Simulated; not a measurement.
**O_i (4-fold void) (−2) in a 48-atom cell of ThSiO4 (I4_1/amd)**

How does the lattice of ThSiO4 (I4_1/amd) respond to O_i (4-fold void) at charge −2, and which states lie at the filling edge? The model is a cell of 48 host atoms with 1 O put in.

Program: an electronic-structure code. Level of theory: plane-wave PAW DFT, PBEsol; relaxation and single points of a defect supercell at fixed charge in a uniform background. Results are calculated unless marked as measured.

## (1) Set-up

The cell holds 49 atoms: 8 Th, 8 Si and 33 O. Cell: a = 9.515 Å, b = 9.515 Å, c = 10.083 Å, α = 58.0°, β = 58.0°, γ = 64.0°. It derives from ThSiO4 (space group I4_1/amd). Nearest the centre at fractional (0.750, 0.750, 0.516): O49 at 0.00 Å, O24 at 2.01 Å, O43 at 2.01 Å, O32 at 2.01 Å, O35 at 2.01 Å, Si12 at 2.36 Å, Th4 at 2.68 Å, O18 at 2.90 Å. The cell carries charge −2.

Known beforehand: the electronic dielectric constant, (3.70, 3.70, 3.93), and the static one, (13.47, 13.47, 11.97), computed on the host (DFPT, PBEsol).

The cell's shortest repeat is 9.5 Å.

## (2) Relaxing the atoms, PBEsol

Each atom starts 0.05 Å or so off its site in a random direction: a symmetric start keeps its symmetry, and would miss off-centre moves and Jahn–Teller distortions. Forces are taken at one point at (¼, ¼, ¼). The cell holds 2 electrons more than the neutral one, with a uniform background that keeps it neutral on the whole.

File qm2.relax/input.yaml:

```yaml
crystal:
  lattice:
    - [0.0, 7.12975487, 6.30160584]
    - [7.12975487, 0.0, 6.30160584]
    - [7.12975487, 7.12975487, 0.0]
  atoms:
    - { symbol: Th, position: [0.0, 0.0, 0.5] }
    - { symbol: Th, position: [0.25, 0.25, 0.75] }
    - { symbol: Th, position: [0.5, 0.5, 0.0] }
    - { symbol: Th, position: [0.75, 0.75, 0.25] }
    - { symbol: Th, position: [0.125, 0.625, 0.375] }
    - { symbol: Th, position: [0.375, 0.875, 0.625] }
    - { symbol: Th, position: [0.625, 0.125, 0.875] }
    - { symbol: Th, position: [0.875, 0.375, 0.125] }
    - { symbol: Si, position: [0.0, 0.0, 0.0] }
    - { symbol: Si, position: [0.25, 0.25, 0.25] }
    - { symbol: Si, position: [0.5, 0.5, 0.5] }
    - { symbol: Si, position: [0.75, 0.75, 0.75] }
    - { symbol: Si, position: [0.125, 0.625, 0.875] }
    - { symbol: Si, position: [0.375, 0.875, 0.125] }
    - { symbol: Si, position: [0.625, 0.125, 0.375] }
    - { symbol: Si, position: [0.875, 0.375, 0.625] }
    - { symbol: O, position: [0.24484005, 0.42207044, 0.25515995] }
    - { symbol: O, position: [0.49484005, 0.67207044, 0.50515995] }
    - { symbol: O, position: [0.74484005, 0.92207044, 0.75515995] }
    - { symbol: O, position: [0.99484005, 0.17207044, 0.00515995] }
    - { symbol: O, position: [0.11984005, 0.79707044, 0.70292956] }
    - { symbol: O, position: [0.36984005, 0.04707044, 0.95292956] }
    - { symbol: O, position: [0.61984005, 0.29707044, 0.20292956] }
    - { symbol: O, position: [0.86984005, 0.54707044, 0.45292956] }
    - { symbol: O, position: [0.04707044, 0.36984005, 0.63015995] }
    - { symbol: O, position: [0.29707044, 0.61984005, 0.88015995] }
    - { symbol: O, position: [0.54707044, 0.86984005, 0.13015995] }
    - { symbol: O, position: [0.79707044, 0.11984005, 0.38015995] }
    - { symbol: O, position: [0.17207044, 0.99484005, 0.82792956] }
    - { symbol: O, position: [0.42207044, 0.24484005, 0.07792956] }
    - { symbol: O, position: [0.67207044, 0.49484005, 0.32792956] }
    - { symbol: O, position: [0.92207044, 0.74484005, 0.57792956] }
    - { symbol: O, position: [0.07792956, 0.25515995, 0.24484005] }
    - { symbol: O, position: [0.32792956, 0.50515995, 0.49484005] }
    - { symbol: O, position: [0.57792956, 0.75515995, 0.74484005] }
    - { symbol: O, position: [0.82792956, 0.00515995, 0.99484005] }
    - { symbol: O, position: [0.20292956, 0.88015995, 0.29707044] }
    - { symbol: O, position: [0.45292956, 0.13015995, 0.54707044] }
    - { symbol: O, position: [0.70292956, 0.38015995, 0.79707044] }
    - { symbol: O, position: [0.95292956, 0.63015995, 0.04707044] }
    - { symbol: O, position: [0.13015995, 0.45292956, 0.86984005] }
    - { symbol: O, position: [0.38015995, 0.70292956, 0.11984005] }
    - { symbol: O, position: [0.63015995, 0.95292956, 0.36984005] }
    - { symbol: O, position: [0.88015995, 0.20292956, 0.61984005] }
    - { symbol: O, position: [0.00515995, 0.82792956, 0.17207044] }
    - { symbol: O, position: [0.25515995, 0.07792956, 0.42207044] }
    - { symbol: O, position: [0.50515995, 0.32792956, 0.67207044] }
    - { symbol: O, position: [0.75515995, 0.57792956, 0.92207044] }
  supercell: [1, 1, 1]
  defects: [{ interstitial: { symbol: O, position: [0.75, 0.75, 0.515796] } }]
total_charge: -2
basis:
  ecutwfc: 420
  xc_grid: 2
hamiltonian:
  xc: pbesol
kpoints:
  mp_grid: { grid: [1, 1, 1], shift: [0.25, 0.25, 0.25] }
scf:
  occupations: { method: fixed }
  max_iter: 100
output:
  forces: true
  charged_corrections: { epsilon: [3.7, 3.7, 3.93], static_epsilon: [13.47, 13.47, 11.97] }
relax:
  f_tol: 0.02
  max_steps: 80
  random_displacement: { amplitude: 0.05, seed: 1693 }
checkpoint:
  write: "../qm2.relax.run"
  compress: false
  write_wavefunctions: true
  write_every: 100000
```

Command:

```console
$ dft run input.yaml --threads 4 --pin off --max-ram 7536MiB --backend cpu --events-out ev --progress --plain --runs-dir out
```

Numbers of over 12 decimals in the logs are rounded to 6 here.

The program printed:

```text
[... repeated set-up lines and file paths are left out, and long positions are rounded to six places ...]
Engine: dft, aarch64-unknown-linux-gnu
Pseudopotentials: kind: paw
Pseudopotential: Th, paw, valence charge 12, recommended cutoff 420 eV (normal), Th.paw
Pseudopotential: Si, paw, valence charge 4, recommended cutoff 420 eV (normal), Si.paw
Pseudopotential: O, paw, valence charge 6, recommended cutoff 420 eV (normal), O.paw
Functional definition: PBEsol
  exchange = pbesol_x
  correlation = pbesol_c
Crystal: 49 atoms, lattice volume = 640.664 Å³
Basis set: ecut = 420 eV, 12505 PW (Γ), exchange–correlation on 128×128×144 points (8 copies of the dense FFT grid, shifted against one another)
Bands: 213, of which v1, the nominal top of the filled ones, is band 164 counted from 1 (163 counted from 0)
Symmetry: 1 space group operations
k-points: 1
Non-local potential: Th, projectors of the file, l = 0: 3, l = 1: 2, l = 2: 2, l = 3: 3
Non-local potential: Si, projectors of the file, l = 0: 2, l = 1: 2, l = 2: 2
Non-local potential: O, projectors of the file, l = 0: 2, l = 1: 2, l = 2: 1
PAW form: soft (Blöchl's): semilocal exchange-correlation on the pseudo side does not see the compensation charge
PAW frozen core: Th, regenerated for the run's functional, and the local potential with it (the file was generated under x = pbe(κ = 0.804, μ = 0.219515), c = pbe(β = 0.066725))
PAW frozen core: Si, regenerated for the run's functional, and the local potential with it (the file was generated under x = pbe(κ = 0.804, μ = 0.219515), c = pbe(β = 0.066725))
PAW frozen core: O, regenerated for the run's functional, and the local potential with it (the file was generated under x = pbe(κ = 0.804, μ = 0.219515), c = pbe(β = 0.066725))
PAW one-centre angular grid: Th, 590 points (default); XC on 64 Gauss nodes
PAW one-centre angular grid: Si, 110 points (default); XC on 64 Gauss nodes
PAW one-centre angular grid: O, 110 points (default); XC on 64 Gauss nodes
Initial density: superposition of atomic densities (neutral atoms scaled as one to the charged cell's electrons: chi_scale 0, normalization atom), corrected by the library's trained network
Initial wavefunctions: pseudopotential atomic-orbital guess
Functional: x = pbesol(κ = 0.804, μ = 0.123457), c = pbesol(β = 0.046)
SCF iter   1: F=—  HF=-127981.818123 eV  |F-HF|=—  |Δ(HF+E_count)|=         —  Δρ=4.10e-2  dr2=1.37e1  ethr=1.77e-3  ⟨swp⟩=6.0  Hψ=792  notcnv=0  defer=46
preconditioner: auto → Resta (q_TF=auto, 2.440 Å⁻¹)  ε∞=5.0  [insulator: Δε(μ)=2.159 eV  Ē_g=12.879 eV  n_scr=160 (ndim 8)  ℏωp=25.9 eV  f_vac=0.031  ε∞_Penn≈5.0]
SCF iter   2: F=—  HF=-127980.161046 eV  |F-HF|=—  |Δ(HF+E_count)|=    1.66e0  Δρ=5.87e-2  dr2=3.17e1  ethr=1.77e-3  ⟨swp⟩=4.0  Hψ=337  notcnv=0  defer=46  recentre
SCF iter   3: F=—  HF=-127980.116295 eV  |F-HF|=—  |Δ(HF+E_count)|=   4.48e-2  Δρ=2.53e-2  dr2=7.05e0  ethr=1.77e-3  ⟨swp⟩=4.0  Hψ=338  notcnv=0  defer=43
SCF iter   4: F=—  HF=-127979.230828 eV  |F-HF|=—  |Δ(HF+E_count)|=   8.85e-1  Δρ=1.40e-2  dr2=2.66e0  ethr=1.77e-3  ⟨swp⟩=2.0  Hψ=224  notcnv=0  defer=42
SCF iter   5: F=—  HF=-127978.890453 eV  |F-HF|=—  |Δ(HF+E_count)|=   3.40e-1  Δρ=3.09e-2  dr2=9.35e0  ethr=8.10e-4  ⟨swp⟩=3.0  Hψ=334  notcnv=0  defer=46  recentre
SCF iter   6: F=—  HF=-127978.850798 eV  |F-HF|=—  |Δ(HF+E_count)|=   3.97e-2  Δρ=5.96e-3  dr2=3.76e-1  ethr=8.10e-4  ⟨swp⟩=2.0  Hψ=229  notcnv=0  defer=45
SCF iter   7: F=—  HF=-127978.819080 eV  |F-HF|=—  |Δ(HF+E_count)|=   3.17e-2  Δρ=3.96e-3  dr2=1.60e-1  ethr=1.15e-4  ⟨swp⟩=2.0  Hψ=180  notcnv=0  defer=46
SCF iter   8: F=—  HF=-127978.804798 eV  |F-HF|=—  |Δ(HF+E_count)|=   1.43e-2  Δρ=1.65e-3  dr2=2.48e-2  ethr=4.87e-5  ⟨swp⟩=3.0  Hψ=184  notcnv=0  defer=47
SCF iter   9: F=—  HF=-127978.803401 eV  |F-HF|=—  |Δ(HF+E_count)|=   1.40e-3  Δρ=5.28e-4  dr2=2.86e-3  ethr=7.57e-6  ⟨swp⟩=3.0  Hψ=350  notcnv=0  defer=47
SCF iter  10: F=—  HF=-127978.804298 eV  |F-HF|=—  |Δ(HF+E_count)|=   8.97e-4  Δρ=9.39e-4  dr2=9.24e-3  ethr=8.72e-7  ⟨swp⟩=4.0  Hψ=346  notcnv=0  defer=47
SCF iter  11: F=—  HF=-127978.803961 eV  |F-HF|=—  |Δ(HF+E_count)|=   3.36e-4  Δρ=7.64e-5  dr2=3.25e-5  ethr=8.72e-7  ⟨swp⟩=2.0  Hψ=177  notcnv=0  defer=47
SCF iter  12: F=-127978.803956 eV  HF=-127978.803960 eV  |F-HF|=3.83e-6  |Δ(HF+E_count)|=   1.30e-6  Δρ=3.76e-5  dr2=8.20e-6  ethr=3.05e-9  ⟨swp⟩=8.0  Hψ=685  notcnv=0
SCF 1 converged in 12 iterations: F = -127978.803956 eV  dr2 = 8.20e-6
  greatest PAW one-centre occupation: 0.980 electrons in one spin orbital (limit 2), on the Th atom at site 7 (counted from 0), in its partial waves of l = 0
relax step   1: F+E_penalty+E_count = -127978.80395631 eV  Δ(F+E_penalty+E_count) = +0.000e0 eV  max|allowed force component| = 4.547e0 eV/Å  Δτ_max = 0.0000 Å  (12 SCF iters, dr2 threshold 1.00e-5 eV, accepted)
[... the SCF cycles and remarks between the steps are left out from here to the last step ...]
relax step   2: F+E_penalty+E_count = -127983.62611593 eV  Δ(F+E_penalty+E_count) = -4.822e0 eV  max|allowed force component| = 3.477e0 eV/Å  Δτ_max = 0.1949 Å  (7 SCF iters, dr2 threshold 1.00e-4 eV, accepted)
relax step   3: F+E_penalty+E_count = -127985.61693610 eV  Δ(F+E_penalty+E_count) = -1.991e0 eV  max|allowed force component| = 1.982e0 eV/Å  Δτ_max = 0.2000 Å  (6 SCF iters, dr2 threshold 1.00e-4 eV, accepted)
relax step   4: F+E_penalty+E_count = -127986.73549011 eV  Δ(F+E_penalty+E_count) = -1.119e0 eV  max|allowed force component| = 6.054e-1 eV/Å  Δτ_max = 0.1949 Å  (6 SCF iters, dr2 threshold 1.00e-4 eV, accepted)
relax step   5: F+E_penalty+E_count = -127987.11911185 eV  Δ(F+E_penalty+E_count) = -3.836e-1 eV  max|allowed force component| = 4.953e-1 eV/Å  Δτ_max = 0.2000 Å  (7 SCF iters, dr2 threshold 3.42e-5 eV, accepted)
relax step   6: F+E_penalty+E_count = -127987.22220589 eV  Δ(F+E_penalty+E_count) = -1.031e-1 eV  max|allowed force component| = 6.299e-1 eV/Å  Δτ_max = 0.1950 Å  (7 SCF iters, dr2 threshold 2.29e-5 eV, accepted)
relax step   7: F+E_penalty+E_count = -127987.33714456 eV  Δ(F+E_penalty+E_count) = -1.149e-1 eV  max|allowed force component| = 7.314e-2 eV/Å  Δτ_max = 0.2000 Å  (6 SCF iters, dr2 threshold 1.00e-4 eV, accepted)
SCF iter   1: F=—  HF=-127987.344956 eV  |F-HF|=—  |Δ(HF+E_count)|=         —  Δρ=2.45e-3  dr2=1.95e-2  ethr=6.21e-5  ⟨swp⟩=5.0  Hψ=437  notcnv=0  defer=47
SCF iter   2: F=—  HF=-127987.342572 eV  |F-HF|=—  |Δ(HF+E_count)|=   2.38e-3  Δρ=1.33e-3  dr2=6.48e-3  ethr=5.94e-6  ⟨swp⟩=3.0  Hψ=228  notcnv=0  defer=47
SCF iter   3: F=—  HF=-127987.341637 eV  |F-HF|=—  |Δ(HF+E_count)|=   9.35e-4  Δρ=3.45e-4  dr2=6.55e-4  ethr=1.98e-6  ⟨swp⟩=2.0  Hψ=301  notcnv=0  defer=47
SCF iter   4: F=—  HF=-127987.341543 eV  |F-HF|=—  |Δ(HF+E_count)|=   9.44e-5  Δρ=1.00e-4  dr2=5.13e-5  ethr=2.00e-7  ⟨swp⟩=2.0  Hψ=314  notcnv=0  defer=46
SCF iter   5: F=—  HF=-127987.342286 eV  |F-HF|=—  |Δ(HF+E_count)|=   7.43e-4  Δρ=4.18e-5  dr2=1.12e-5  ethr=1.56e-8  ⟨swp⟩=2.0  Hψ=298  notcnv=0  defer=45
SCF iter   6: F=—  HF=-127987.342288 eV  |F-HF|=—  |Δ(HF+E_count)|=   2.05e-6  Δρ=2.69e-5  dr2=4.19e-6  ethr=3.41e-9  ⟨swp⟩=3.0  Hψ=322  notcnv=0  defer=45
SCF iter   7: F=—  HF=-127987.342288 eV  |F-HF|=—  |Δ(HF+E_count)|=   5.19e-7  Δρ=6.39e-6  dr2=2.37e-7  ethr=1.28e-9  ⟨swp⟩=2.0  Hψ=298  notcnv=0  defer=45
SCF iter   8: F=-127987.342288 eV  HF=-127987.342288 eV  |F-HF|=2.09e-8  |Δ(HF+E_count)|=   1.46e-7  Δρ=2.78e-6  dr2=4.31e-8  ethr=3.05e-11  ⟨swp⟩=4.0  Hψ=645  notcnv=0
SCF 8 converged in 8 iterations: F = -127987.342288 eV  dr2 = 4.31e-8
relax step   8: F+E_penalty+E_count = -127987.34228769 eV  Δ(F+E_penalty+E_count) = -5.143e-3 eV  max|allowed force component| = 1.307e-2 eV/Å  Δτ_max = 0.0780 Å  (8 SCF iters, accepted)
NSCF: frozen V_eff on 1 k-points
the band table was solved once a step of the walk had ended and its energy, with any forces and stress, was formed, with the checks that follow a solve (1039 applications of the Hamiltonian). They found nothing against the state; [...]
SCF converged after 8 iterations
Free energy (F): -127987.342288 eV
Harris-Foulkes:  -127987.342288 eV  (|F-HF|=2.09e-8)
Internal energy: -127987.342288 eV  (E = F + TS)
E sigma→0 (E₀):  -127987.342288 eV
Fermi energy:    8.790106 eV
--- Per-component energies (eV) ---
  E_band       = -311.852649
  E_kinetic    = 8055.771355
  E_local      = -15639.899247  (includes V_loc(G=0)·N_el)
  E_nonlocal   = 3066.549258
  E_hartree    = 5376.915524
  E_xc         = -5987.684560
  E_vxc        = -4955.979124  (∫ρ·V_xc dr)
  E_paw        = -104020.763888  (= ΣΔE_a)
  E_vpaw       = -1592.203976  (= ΣTr[D̂ρ^β])
  E_aug_tail   = 0.081922  (compensation charges beyond the density's cutoff)
  E_ewald      = -18840.828268
  E_core_change = 2.515615  (= ΣΔE_core)
  E_smearing   = -0.000000  (= −TS)
  E_closure    = -0.000000  (closes the sum)
  E_deformation_potential = -35.426452  (in the stress; not in F)
  Σ components = -127987.342288   (vs F -127987.342288, Δ=0.00e0)
--- Forces (eV/Å), atoms counted from 1 ---
  atom   1  Th     0.00420793     0.00258832    -0.00430333
  atom   2  Th    -0.00082736     0.00361725    -0.00140923
  [... 1 atom left out ...]
  atom   4  Th    -0.00151056     0.00606595    -0.00387216
  [... 7 atoms left out ...]
  atom  12  Si     0.00269079     0.01062177     0.00144580
  [... 3 atoms left out ...]
  atom  16  Si    -0.00045360     0.00015039    -0.00196722
  [... 1 atom left out ...]
  atom  18  O     -0.00415351     0.00271068    -0.00156563
  [... 5 atoms left out ...]
  atom  24  O      0.00546988    -0.00779310     0.00345594
  [... 7 atoms left out ...]
  atom  32  O     -0.00155778     0.00089815     0.01307174
  [... 2 atoms left out ...]
  atom  35  O     -0.00032558    -0.00709648    -0.00524055
  [... 7 atoms left out ...]
  atom  43  O      0.00065544     0.00889026     0.00916728
  [... 1 atom left out ...]
  atom  45  O      0.00022351    -0.00435843    -0.00290680
  [... 3 atoms left out ...]
  atom  49  O      0.00235164    -0.00200880    -0.00249535
  max |Σ_I F_I| component: 5.69e-5 eV/Å
--- Charged-cell corrections in eV (Makov–Payne, q = -2.000 e, ε = [13.470, 13.470, 11.970]) ---
  F (periodic)     = -127987.342288  (uncorrected; the corrections below are reported, never added to it)
  E_corr1          = +0.745047  (monopole, q²α_M/2ε̄L, of the cell on which ε is isotropic)
  F Makov-Payne    = -127986.597241  (F + E_corr1; no measured alignment; for a localised charge, not one spread in a band: unchecked)
  no potential alignment in this run, which stands beside a crystal: run the host's input off dft write-host-input, and read the two finished runs by dft place-levels (neither reads a slab, a wire or a sheet, whose cell leaves a vacuum)
--- Band table (eV) ---
  k-point 0: bands = ["-28.7952", "-28.7805", "-28.7643", "-28.7538", [... 205 left out ...] "14.0228", "14.0448", "14.0627", "14.0845"]
--- Relaxed structure (8 steps of the walk, 8 accepted, 0 SCFs on fresh bases) ---
  F+E_penalty+E_count = -127987.34228769 eV   max|allowed force component| = 1.307e-2 eV/Å
  atoms:
    - { symbol: Th, position: [0.005748, -0.003426, 0.501654] }
    - { symbol: Th, position: [0.253551, 0.239886, 0.753887] }
    [... 1 atom left out ...]
    - { symbol: Th, position: [0.740352, 0.748787, 0.275185] }
    [... 7 atoms left out ...]
    - { symbol: Si, position: [0.749027, 0.754053, 0.756713] }
    [... 3 atoms left out ...]
    - { symbol: Si, position: [0.883459, 0.366629, 0.623176] }
    [... 1 atom left out ...]
    - { symbol: O, position: [0.446199, 0.687944, 0.483818] }
    [... 5 atoms left out ...]
    - { symbol: O, position: [0.912522, 0.510038, 0.430836] }
    [... 7 atoms left out ...]
    - { symbol: O, position: [0.918013, 0.745773, 0.582512] }
    [... 2 atoms left out ...]
    - { symbol: O, position: [0.556106, 0.773700, 0.787138] }
    [... 7 atoms left out ...]
    - { symbol: O, position: [0.609158, 1.011947, 0.314779] }
    [... 1 atom left out ...]
    - { symbol: O, position: [0.005149, 0.828266, 0.177209] }
    [... 3 atoms left out ...]
    - { symbol: O, position: [0.658301, 0.723939, 0.528044] }
```

Run time: 41 s. Hardware: 4 threads of Arm Neoverse V2, shared host; peak memory 1.3 GiB.

Step by step:

```tsv
step	energy less that of the first step (eV)	largest force component (eV/Å)
1	0.0000	4.5474
2	-4.8222	3.4771
3	-6.8130	1.9823
4	-7.9315	0.6054
5	-8.3152	0.4953
6	-8.4183	0.6299
7	-8.5332	0.0731
8	-8.5383	0.0131
```

The atoms that moved most (Å, from the sites as typed, ahead of the random displacement, the mean shift of all atoms taken out):

```tsv
atom	dx	dy	dz	length
O49	-0.095	-0.570	-0.738	0.938
O43	0.031	-0.546	0.243	0.598
O18	-0.036	-0.503	-0.203	0.543
O35	0.437	0.142	-0.017	0.460
O24	-0.419	0.143	0.039	0.444
O23	0.231	-0.013	0.172	0.288
O34	-0.223	-0.009	-0.134	0.260
Th6	-0.171	0.104	0.101	0.225
```

The largest force component ends at 0.0131 eV/Å, within the tolerance of 0.02 eV/Å. The energy fell by 8.54 eV, counted from the randomly displaced start.

Neighbours of O49 at the end:

```tsv
atom	distance (Å)
Th6	2.138
Th4	2.140
O43	2.460
O18	2.472
O35	2.492
O24	2.498
O32	2.909
O39	2.955
```

[end of part 1 of 2]

[Logs are printed without paths, hosts, clocks, repeated set-up lines and the standing remarks that a program may print on its own settings, such as how far it seeks lower states.]

[Hosts, paths, dates, database ids (printed as entryN), source tags and the programs' standing remarks are cut or masked in the printed files.]

[A defect's name tells the site on which it was built; relaxed atoms can leave that site.]

[For some hosts the program warned that the k-mesh of the response run may be too coarse for force constants and the static dielectric constant; such warnings are not shown here.]
